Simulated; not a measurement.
# BaC2 (R-3m): phonon inputs changed, part 2 of 3

Aim: a phonon run on BaC2 (R-3m) at the usual settings, then tests of other inputs against it.

DFT PBEsol, scalar-relativistic, plane waves, PAW.

So far, highest frequency on the path or at a solved wavevector (cm⁻¹): step 3 (phonons on a q mesh) 1832.

**4. Test: finite displacements in the unit cell alone**

The change under test: finite displacements in the unit cell alone. Against the base run the input also has no typed dielectric and Born tensors and a cap on SCF iterations.

input.yaml reads:

```yaml
crystal:
  lattice:
    - [2.5416668573, 1.4674320443, 2.4540292503]
    - [-2.5416668573, 1.4674320443, 2.4540292503]
    - [0.0, -2.9348640885, 2.4540292504]
  atoms:
    - { symbol: Ba, position: [0.0, 0.0, 0.0] }
    - { symbol: C, position: [0.5859222677, 0.5859222677, 0.5859222677] }
    - { symbol: C, position: [0.4140777323, 0.4140777323, 0.4140777323] }
kpoints:
  mp_grid: { grid: [6, 6, 6] }
hamiltonian:
  xc: pbesol
scf:
  occupations: { method: fixed }
  max_iter: 100
output:
  eigenvalues: true
phonons:
  method: fd
```

Started as:

```console
> dft run input.yaml --threads 4 --pin off --max-ram 7168MiB --backend cpu --events-out ev --progress --plain --runs-dir out
```

Numbers of over 12 decimals in the logs are rounded to 6 here.

What it wrote:

```text
Error: invalid value for `phonons.supercell`: required by the finite-displacement method on a deck with neither qmesh nor qpoints — the diagonal repeat sets the real-space truncation of the force constants; set supercell: [n1, n2, n3], or qmesh: [n1, n2, n3] to solve the wavevectors of that mesh each in its own smallest supercell, or method: dfpt for the supercell-free response
```

Run time: 0.01 s. Hardware: 4 threads of Arm Neoverse V2, shared host; peak memory 0.15 GiB.

The program refused the input before any cycle.

The program's message: “Error: invalid value for `phonons.supercell`: required by the finite-displacement method on a deck with neither qmesh nor qpoints — the diagonal repeat sets the real-space truncation of the force cons …”

The fault put into the input: finite displacements without a supercell.

**5. Test: a typed displacement of 0.08 Å**

The change under test: a typed displacement of 0.08 Å. A short step drowns in force noise and a long one picks up anharmonic terms. Against the base run the input also has finite displacements, to which this key belongs, in place of linear response, in a 2×2×2 supercell and no typed dielectric and Born tensors.

input.yaml, the sections that differ from step 4:

```yaml
scf:
  occupations: { method: fixed }
phonons:
  method: fd
  supercell: [2, 2, 2]
  temperatures: { t_max: 1000, t_step: 50 }
  qpath:
    path:
      - [[0.0, 0.0, 0.0], [0.5, 0.5, 0.5], [0.59495583, 0.40504417, 0.5]]
      - [[0.5, -0.40504417, 0.40504417], [0.5, 0.0, 0.0], [0.0, 0.0, 0.0], [0.45252209, -0.45252209, 0.0]]
      - [[0.54747791, 0.0, 0.45252209], [0.5, 0.0, 0.5], [0.0, 0.0, 0.0]]
    npoints: 10
  amplitude: 0.08
# crystal, kpoints, hamiltonian, output: as in step 4
```

What it wrote:

```text
[...]
Crystal: 24 atoms, lattice volume = 439.337 Å³
Basis set: ecut = 420 eV, 8537 PW (Γ), exchange–correlation on 108×108×108 points (8 copies of the dense FFT grid, shifted against one another)
Bands: 96, of which v1, the nominal top of the filled ones, is band 72 counted from 1 (71 counted from 0)
Symmetry: 96 space group operations
k-points: 6 of 27
[...]
SCF iter   1: F=—  HF=-50843.531447 eV  |F-HF|=—  |Δ(HF+E_count)|=         —  Δρ=2.63e-7  dr2=5.04e-10  ethr=6.94e-12  ⟨swp⟩=3.0  Hψ=1423  notcnv=0
[...]
SCF iter   2: F=-50843.531447 eV  HF=-50843.531447 eV  |F-HF|=7.28e-11  |Δ(HF+E_count)|=  1.09e-10  Δρ=1.48e-7  dr2=1.13e-10  ethr=1.00e-12  ⟨swp⟩=4.0  Hψ=1605  notcnv=0
SCF 1 converged in 2 iterations: F = -50843.531447 eV  dr2 = 1.13e-10
[...]
Crystal: 3 atoms, lattice volume = 54.917 Å³
Basis set: ecut = 420 eV, 1083 PW (Γ), exchange–correlation on 54×54×54 points (8 copies of the dense FFT grid, shifted against one another)
Bands: 13, of which v1, the nominal top of the filled ones, is band 9 counted from 1 (8 counted from 0)
Symmetry: 12 space group operations
k-points: 68 of 216 (irreducible under 2 space group operations, time reversal used)
[...]
iter 1 solved again at ethr=7.24e-7 eV; its pass at ethr=3.10e-3 eV (dr2=1.30e-4 eV) is discarded
SCF iter   1: F=—  HF=-6355.441432 eV  |F-HF|=—  |Δ(HF+E_count)|=         —  Δρ=2.14e-6  dr2=4.77e-9  ethr=7.24e-7  ⟨swp⟩=2.8  Hψ=7302  notcnv=0  defer=136
eigensolver tolerance schedule: the retry pair's looser diagonalisation over-reported the residual by 27283.39 of it (diagonalisation noise at an unbounded share of the residual, at the tolerance the schedule requests for it); recorded, not acted on — ethr = c·dr2/N_el stays at c = 1.0e-1
[...]
SCF iter   2: F=—  HF=-6355.441431 eV  |F-HF|=—  |Δ(HF+E_count)|=   8.81e-7  Δρ=2.89e-6  dr2=8.07e-9  ethr=2.65e-11  ⟨swp⟩=3.7  Hψ=2204  notcnv=0  defer=100
[...]
SCF iter   5: F=-6355.441431 eV  HF=-6355.441431 eV  |F-HF|=1.64e-11  |Δ(HF+E_count)|=  7.28e-11  Δρ=1.55e-7  dr2=2.44e-11  ethr=1.00e-12  ⟨swp⟩=4.9  Hψ=5424  notcnv=0
SCF 2 converged in 5 iterations: F = -6355.441431 eV  dr2 = 2.44e-11
[...]
Bands: 10, of which v1, the nominal top of the filled ones, is band 9 counted from 1 (8 counted from 0)
k-points: 60 of 512
[...]
Eigensolver: Dense (60 Hₖ)
SCF iter   1: F=—  HF=-6355.442181 eV  |F-HF|=—  |Δ(HF+E_count)|=         —  Δρ=1.90e-4  dr2=3.38e-6  ethr=1.00e-1
[...]
SCF iter   4: F=-6355.442184 eV  HF=-6355.442184 eV  |F-HF|=6.20e-10  |Δ(HF+E_count)|=   5.19e-8  Δρ=2.49e-6  dr2=1.24e-9  ethr=1.60e-9
SCF 1 converged in 4 iterations: F = -6355.442184 eV  dr2 = 1.24e-9
[...]
Symmetry: 2 space group operations
k-points: 10 of 27 (time reversal used)
[...]
SCF iter  11: F=-50843.518895 eV  HF=-50843.518895 eV  |F-HF|=7.28e-12  |Δ(HF+E_count)|=  2.91e-11  Δρ=5.74e-8  dr2=1.85e-11  ethr=1.00e-12  ⟨swp⟩=4.0  Hψ=3009  notcnv=0
SCF 2 converged in 11 iterations: F = -50843.518895 eV  dr2 = 1.85e-11
[...]
SCF iter  11: F=-50843.445044 eV  HF=-50843.445044 eV  |F-HF|=0.00e0  |Δ(HF+E_count)|=  1.46e-11  Δρ=6.07e-8  dr2=1.51e-11  ethr=1.00e-12  ⟨swp⟩=4.8  Hψ=2990  notcnv=0
SCF 3 converged in 11 iterations: F = -50843.445044 eV  dr2 = 1.51e-11
[...]
SCF 4 converged in 10 iterations: F = -50843.447911 eV  dr2 = 7.93e-12
[...]
the harmonic batch is solved at displacements of 0.04 Å and a dr2 threshold of 1.0e-9 eV too, to whose constants those of the typed 0.08 Å and 1.0e-9 eV are held (scf.occupations.method, Limitations)
[...]
SCF 5 converged in 2 iterations: F = -50843.531447 eV  dr2 = 1.13e-10
[...]
SCF 6 converged in 9 iterations: F = -50843.528318 eV  dr2 = 8.09e-11
[...]
SCF 7 converged in 10 iterations: F = -50843.509939 eV  dr2 = 5.71e-11
[...]
SCF 8 converged in 10 iterations: F = -50843.510289 eV  dr2 = 7.64e-11
WARN: the harmonic batch is taken at displacements of 0.04 Å and a dr2 threshold of 1.0e-9 eV from here on, in place of the typed 0.08 Å and 1.0e-9 eV, a step that its levels, its solves or its constants may not bear out (scf.occupations.method, Limitations); of what is allowed (1 % of a squared frequency or a pattern's product, and what the solves leave) the two part by 34.08
[...]
SCF 9 converged in 2 iterations: F = -50843.531447 eV  dr2 = 1.13e-10
[...]
SCF 10 converged in 9 iterations: F = -50843.530665 eV  dr2 = 1.80e-11
[...]
SCF 11 converged in 10 iterations: F = -50843.526090 eV  dr2 = 1.57e-11
[...]
SCF 12 converged in 10 iterations: F = -50843.526126 eV  dr2 = 1.76e-11
the harmonic batch is taken at displacements of 0.02 Å and a dr2 threshold of 1.0e-9 eV from here on, in place of 0.04 Å and 1.0e-9 eV, a step that its levels, its solves or its constants may not bear out (scf.occupations.method, Limitations); of what is allowed (1 % of a squared frequency or a pattern's product, and what the solves leave) the two part by 7.65
[...]
SCF iter   1: F=—  HF=-50843.531447 eV  |F-HF|=—  |Δ(HF+E_count)|=         —  Δρ=2.63e-7  dr2=5.04e-10  ethr=6.94e-12  ⟨swp⟩=3.0  Hψ=1423  notcnv=0
SCF iter   2: F=-50843.531447 eV  HF=-50843.531447 eV  |F-HF|=7.28e-11  |Δ(HF+E_count)|=  1.09e-10  Δρ=1.48e-7  dr2=1.13e-10  ethr=1.00e-12  ⟨swp⟩=4.0  Hψ=1605  notcnv=0
SCF 13 converged in 2 iterations: F = -50843.531447 eV  dr2 = 1.13e-10
[...]
SCF iter   8: F=-50843.531252 eV  HF=-50843.531252 eV  |F-HF|=2.18e-11  |Δ(HF+E_count)|=  5.09e-10  Δρ=9.80e-8  dr2=4.33e-11  ethr=1.00e-12  ⟨swp⟩=5.1  Hψ=3554  notcnv=0
SCF 14 converged in 8 iterations: F = -50843.531252 eV  dr2 = 4.33e-11
[...]
SCF iter   9: F=-50843.530112 eV  HF=-50843.530112 eV  |F-HF|=2.18e-11  |Δ(HF+E_count)|=  5.82e-11  Δρ=7.00e-8  dr2=2.48e-11  ethr=1.00e-12  ⟨swp⟩=5.1  Hψ=3219  notcnv=0
SCF 15 converged in 9 iterations: F = -50843.530112 eV  dr2 = 2.48e-11
[...]
SCF iter   9: F=-50843.530112 eV  HF=-50843.530112 eV  |F-HF|=2.18e-11  |Δ(HF+E_count)|=  4.37e-11  Δρ=7.39e-8  dr2=2.94e-11  ethr=1.00e-12  ⟨swp⟩=5.0  Hψ=3198  notcnv=0
SCF 16 converged in 9 iterations: F = -50843.530112 eV  dr2 = 2.94e-11
[...]
SCF iter   1: F=—  HF=-50843.531447 eV  |F-HF|=—  |Δ(HF+E_count)|=         —  Δρ=1.87e-8  dr2=1.40e-12  ethr=1.74e-12  ⟨swp⟩=3.0  Hψ=1423  notcnv=0
SCF iter   2: F=-50843.531447 eV  HF=-50843.531447 eV  |F-HF|=1.46e-11  |Δ(HF+E_count)|=  7.28e-12  Δρ=6.70e-9  dr2=1.46e-13  ethr=1.00e-12  ⟨swp⟩=3.0  Hψ=1186  notcnv=0
SCF 17 converged in 2 iterations: F = -50843.531447 eV  dr2 = 1.46e-13
[...]
SCF iter   8: F=-50843.531398 eV  HF=-50843.531398 eV  |F-HF|=1.46e-11  |Δ(HF+E_count)|=  1.09e-10  Δρ=5.07e-8  dr2=9.81e-12  ethr=1.00e-12  ⟨swp⟩=5.0  Hψ=3208  notcnv=0
SCF 18 converged in 8 iterations: F = -50843.531398 eV  dr2 = 9.81e-12
[...]
SCF iter   8: F=-50843.531114 eV  HF=-50843.531114 eV  |F-HF|=2.18e-11  |Δ(HF+E_count)|=  2.91e-11  Δρ=1.01e-7  dr2=5.46e-11  ethr=1.00e-12  ⟨swp⟩=5.1  Hψ=3529  notcnv=0
SCF 19 converged in 8 iterations: F = -50843.531114 eV  dr2 = 5.46e-11
[...]
SCF iter   8: F=-50843.531112 eV  HF=-50843.531112 eV  |F-HF|=0.00e0  |Δ(HF+E_count)|=  4.37e-11  Δρ=9.39e-8  dr2=4.65e-11  ethr=1.00e-12  ⟨swp⟩=5.1  Hψ=3526  notcnv=0
SCF 20 converged in 8 iterations: F = -50843.531112 eV  dr2 = 4.65e-11
[...]
SCF converged after 2 iterations
Free energy (F): -50843.531447 eV
[...]
Internal energy: -50843.531447 eV  (E = F + TS)
E sigma→0 (E₀):  -50843.531447 eV
Fermi energy:    7.607916 eV
[...]
--- Forces (eV/Å), atoms counted from 1 ---
  atom   1  Ba     0.00000000    -0.00000000     0.00000000
  atom   2  C      0.00000000    -0.00000000    -0.00046568
  atom   3  C     -0.00000000     0.00000000     0.00046568
  atom   4  Ba     0.00000000     0.00000000     0.00000000
  atom   5  C      0.00000000    -0.00000000    -0.00046568
  atom   6  C     -0.00000000     0.00000000     0.00046568
  atom   7  Ba     0.00000000     0.00000000     0.00000000
  atom   8  C      0.00000000    -0.00000000    -0.00046568
  atom   9  C     -0.00000000     0.00000000     0.00046568
  atom  10  Ba     0.00000000     0.00000000     0.00000000
  atom  11  C      0.00000000    -0.00000000    -0.00046568
  atom  12  C     -0.00000000     0.00000000     0.00046568
  atom  13  Ba     0.00000000     0.00000000     0.00000000
  atom  14  C      0.00000000    -0.00000000    -0.00046568
  atom  15  C     -0.00000000     0.00000000     0.00046568
  atom  16  Ba     0.00000000     0.00000000    -0.00000000
  atom  17  C      0.00000000    -0.00000000    -0.00046568
  atom  18  C     -0.00000000     0.00000000     0.00046568
  atom  19  Ba     0.00000000    -0.00000000    -0.00000000
  atom  20  C      0.00000000    -0.00000000    -0.00046568
  atom  21  C     -0.00000000     0.00000000     0.00046568
  atom  22  Ba     0.00000000     0.00000000    -0.00000000
  atom  23  C      0.00000000    -0.00000000    -0.00046568
  atom  24  C     -0.00000000     0.00000000     0.00046568
  max |Σ_I F_I| component: 7.17e-17 eV/Å
--- Band table (eV; the first three rows and the last of 6) ---
  k-point 0: bands = [... 68 lower, 6.8700, 6.8700, 6.8700, 7.6079, 8.7901, 8.7901, 10.0294, 10.0294, ... 20 higher]
  k-point 1: bands = [... 68 lower, 6.7235, 6.8194, 6.8706, 7.4074, 9.0438, 9.7480, 9.7597, 10.4643, ... 20 higher]
  k-point 2: bands = [... 68 lower, 6.6566, 7.0666, 7.0985, 7.0985, 9.6810, 10.0785, 10.2974, 10.2974, ... 20 higher]
  k-point 5: bands = [... 68 lower, 6.9419, 7.0071, 7.0071, 7.3444, 10.2984, 10.6606, 10.7888, 10.8870, ... 20 higher]
--- Phonons: 3 displaced members + reference (amplitude 0.005 Å, Σ member SCF iterations 24) ---
  symmetry images taken by strict's conditions (phonons.symmetry_images: auto; settled by no image being taken that strict refuses)
  ASR residual: 1.976e-3 → 0.000e0 eV/Å²; symmetrization residual: 1.770e-4 eV/Å²
  largest component of a force at the reference: 4.7e-4 eV/Å
  ASR residual per site (eV/Å²): 6.38e-4 1.98e-3 1.98e-3
  Γ frequencies (cm⁻¹): 0.00 0.00 0.00 164.18 168.40 168.40 299.60 299.60 1823.85
  Unit cell's response to a homogeneous field: 3 representative field directions (Σ response iterations 15)
  ε∞ (high-frequency dielectric tensor):
        4.695344    -0.000000    -0.000000
       -0.000000     4.695344     0.000000
       -0.000000     0.000000     5.458745
  ε⁰ (static dielectric tensor): not given — the deck does not say what the cell's rigid motions are, and on a molecule in a box or a wire the rigid rotations would enter the sum over the modes at Γ. For a crystal or a slab, whose only rigid motions are the translations, set phonons.rigid_motions: translations.
  Born effective charges Z* (e; rows j = field, columns β = displacement):
    site 0:
         2.79502   -0.00000   -0.00000
        -0.00000    2.79502   -0.00000
        -0.00000   -0.00000    2.67562
    site 1:
        -1.39751    0.00000    0.00000
        -0.00000   -1.39751    0.00000
         0.00000    0.00000   -1.33781
    site 2:
        -1.39751    0.00000    0.00000
         0.00000   -1.39751    0.00000
         0.00000    0.00000   -1.33781
  Z* charge neutrality: 1.636e-3 e pre-enforcement
  solved inside a basis spanned on the 6×6×6 k-mesh, on 8×8×8 k-points, its susceptibility summed on 10×10×10: ε∞ is read to err by 1.7e-2, Z* by 1.3e-2 e; Z* is corrected for what the basis lacks
  optical modes at Γ without the LO–TO term, one row a degenerate level:
      ω (cm⁻¹)  modes    IR ((D/Å)²/amu)
        164.18      1             8.0782
        168.40      2            17.6304
        299.60      2             0.0000
       1823.85      1             0.0000
  optical modes at Γ + LO–TO along q̂ = [1.0000, 0.0000, 0.0000]:
      ω (cm⁻¹)  modes    IR ((D/Å)²/amu)
        164.18      1             8.0782
        168.40      1             8.8152
        299.60      2             0.0000
        318.24      1             8.8152
       1823.85      1             0.0000
  optical modes at Γ + LO–TO along q̂ = [0.0000, 1.0000, 0.0000]:
      ω (cm⁻¹)  modes    IR ((D/Å)²/amu)
        164.18      1             8.0782
        168.40      1             8.8152
        299.60      2             0.0000
        318.24      1             8.8152
       1823.85      1             0.0000
  optical modes at Γ + LO–TO along q̂ = [0.0000, 0.0000, 1.0000]:
      ω (cm⁻¹)  modes    IR ((D/Å)²/amu)
        168.40      2            17.6304
        290.57      1             8.0782
        299.60      2             0.0000
       1823.85      1             0.0000
[...]
```

The job ended after 3.4 min (4 threads; peak memory 1.5 GiB; 13 min of CPU time).

This step gave:

* atoms in the supercell: 24
* sum-rule residual before enforcement: 0.001976 eV/Å²
* miss of the charge sum rule: 0.001636 e
* estimated error of the dielectric tensor: 0.01711
* estimated error of the Born charges: 0.01332 e
* logarithmic mean frequency: 201 cm⁻¹
* lowest optical zone-centre mode: 164.2 cm⁻¹
* mean high-frequency dielectric constant: 4.950
* largest Born charge (third of the trace): 2.755 e
* zero-point energy per atom: 67.38 meV
* vibrational entropy at 300 K: 29.92 J/(mol atoms K)

Without the LO-TO term. Patterns of degenerate modes are one choice out of their space. Modes at Γ, with each element's share of the kinetic energy:

| mode | frequency (cm⁻¹) | symmetry | Ba % | C % |
| --- | --- | --- | --- | --- |
| 1 | 0.0 | acoustic | 85 | 15 |
| 2 | 0.0 | acoustic | 85 | 15 |
| 3 | 0.0 | acoustic | 85 | 15 |
| 4 | 164.2 | A2u | 15 | 85 |
| 5 | 168.4 | Eu | 15 | 85 |
| 6 | 168.4 | Eu | 15 | 85 |
| 7 | 299.6 | Eg | 0 | 100 |
| 8 | 299.6 | Eg | 0 | 100 |
| 9 | 1823.8 | A1g | 0 | 100 |

With finite displacements and a typed displacement of 0.08 Å in place of linear response, the modes at Γ move by up to 0.1 cm⁻¹. The program judged the typed step too long and went on with 0.005 Å, as its log says.

(Part 2 of 3 ends here.)

[Logs are printed without paths, hosts, clocks, repeated set-up lines and the standing remarks that a program may print on its own settings, such as how far it seeks lower states.]

[Hosts, paths, dates, database ids (printed as entryN), source tags and the programs' standing remarks are cut or masked in the printed files.]
